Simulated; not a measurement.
CdSe (Cadmoselite), computed twice by G0W0.

The database entry behind the starting cell differs from later determinations by our own check (inner coordinate of an old entry), so it need not match the best structure at ambient conditions.

The structure is hexagonal, space group P6_3mc (No. 186). The conventional cell has a = 4.300 Å, b = 4.300 Å, c = 7.020 Å, α = 90.00°, β = 90.00°, γ = 120.00°. Cd has 4 Se at 2.61 to 2.70 Å nearest. Se has 4 Cd at 2.61 to 2.70 Å nearest. Farther neighbours and most contacts between anions are not listed.

```yaml
crystal:
  lattice:
    - [4.30000, 0.00000, 0.00000]
    - [-2.15000, 3.72391, 0.00000]
    - [0.00000, 0.00000, 7.02000]
  atoms:
    - { symbol: Cd, position: [0.33333, 0.66667, 0.00000] }
    - { symbol: Cd, position: [0.66667, 0.33333, 0.50000] }
    - { symbol: Se, position: [0.33333, 0.66667, 0.38500] }
    - { symbol: Se, position: [0.66667, 0.33333, 0.88500] }
```

The cell and positions come from the Crystallography Open Database and are kept as given unless a step says otherwise.

The first (start PBE with 35 % exact exchange, 6×6×4 mesh, 468 empty bands, screening to 150 eV, PAW set soft_1 files; 1 × NVIDIA H100 80GB HBM3 (shared by 6 runs) with 3 threads of AMD EPYC 7R13 (Zen 3), shared host) gave, on its mesh: starting gap 2.91 eV, G0W0 gap 2.44 eV, RPA ε∞ (mean) 4.19, 2.1 min.

The second gave: starting gap 0.76 eV, G0W0 gap 1.43 eV, RPA ε∞ (mean) 10.19, 67 s.

Question: What was changed in the input? Choose among start, files, mesh, bands and cutoff, frequency model or another key.

Changed: start from PBE with 35 % exact exchange to PBE+U(Cd-d,2). A jump of this size in the start, with ε∞ moving the other way, marks another functional. Other changes could give like numbers; this is the one that was made.

Limits: not at the basis limit; no spin-orbit coupling.

[Paths, hosts, dates, memory and timing lines, banners, echoed tables and standing remarks are left out of the program output.]

[Logs are printed without paths, hosts, clocks, repeated set-up lines and the standing remarks that a program may print on its own settings, such as how far it seeks lower states.]

[Runs of the session that timed out or met a known fault of the program may be left out.]

[Cells called generated may have been cut or substituted from an entry of the Crystallography Open Database or the Materials Project.]

[Hosts, paths, dates, database ids (printed as entryN), source tags and the programs' standing remarks are cut or masked in the printed files.]
